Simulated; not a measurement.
The system is AlN (P6_3mc), space group P6_3mc.

```xyz
4
Lattice="3.1302 0.0000 0.0000 -1.5651 2.7109 0.0000 0.0000 0.0000 5.0180" Properties=species:S:1:pos:R:3 pbc="T T T"
Al    0.0000    1.8072   -0.0039
Al    1.5651    0.9036    2.5051
N     0.0000    1.8072    1.9107
N     1.5651    0.9036    4.4197
```

Level of theory: DFT PBE, scalar-relativistic, plane waves, PAW. Settings: cutoff 420 eV, 9×9×4 k-mesh, fixed occupations. With the field response the log warns that the k mesh is coarse for the force constants too, so the frequencies may not be converged.

The database entry behind the starting cell differs from later determinations by our own check (inner coordinate u about 0.002 short), so it need not match the best structure at ambient conditions.

Q: What does the calculation give for the high-frequency dielectric tensor?

With one main axis (hexagonal system), two principal values must be equal and the third, along that axis, is free. The principal values of the high-frequency dielectric tensor are 4.48, 4.48 and 4.70.

High-frequency dielectric tensor:

```
4.48 0.00 0.00
0.00 4.48 0.00
0.00 0.00 4.70
```

Measured cost: 14 s on 4 threads of Arm Neoverse V2, shared host (DFPT phonons, PBE, AlN, 4 atoms, k-mesh 9×9×4, cutoff 420 eV).

[Logs are printed without paths, hosts, clocks, repeated set-up lines and the standing remarks that a program may print on its own settings, such as how far it seeks lower states.]

[Hosts, paths, dates, database ids (printed as entryN), source tags and the programs' standing remarks are cut or masked in the printed files.]
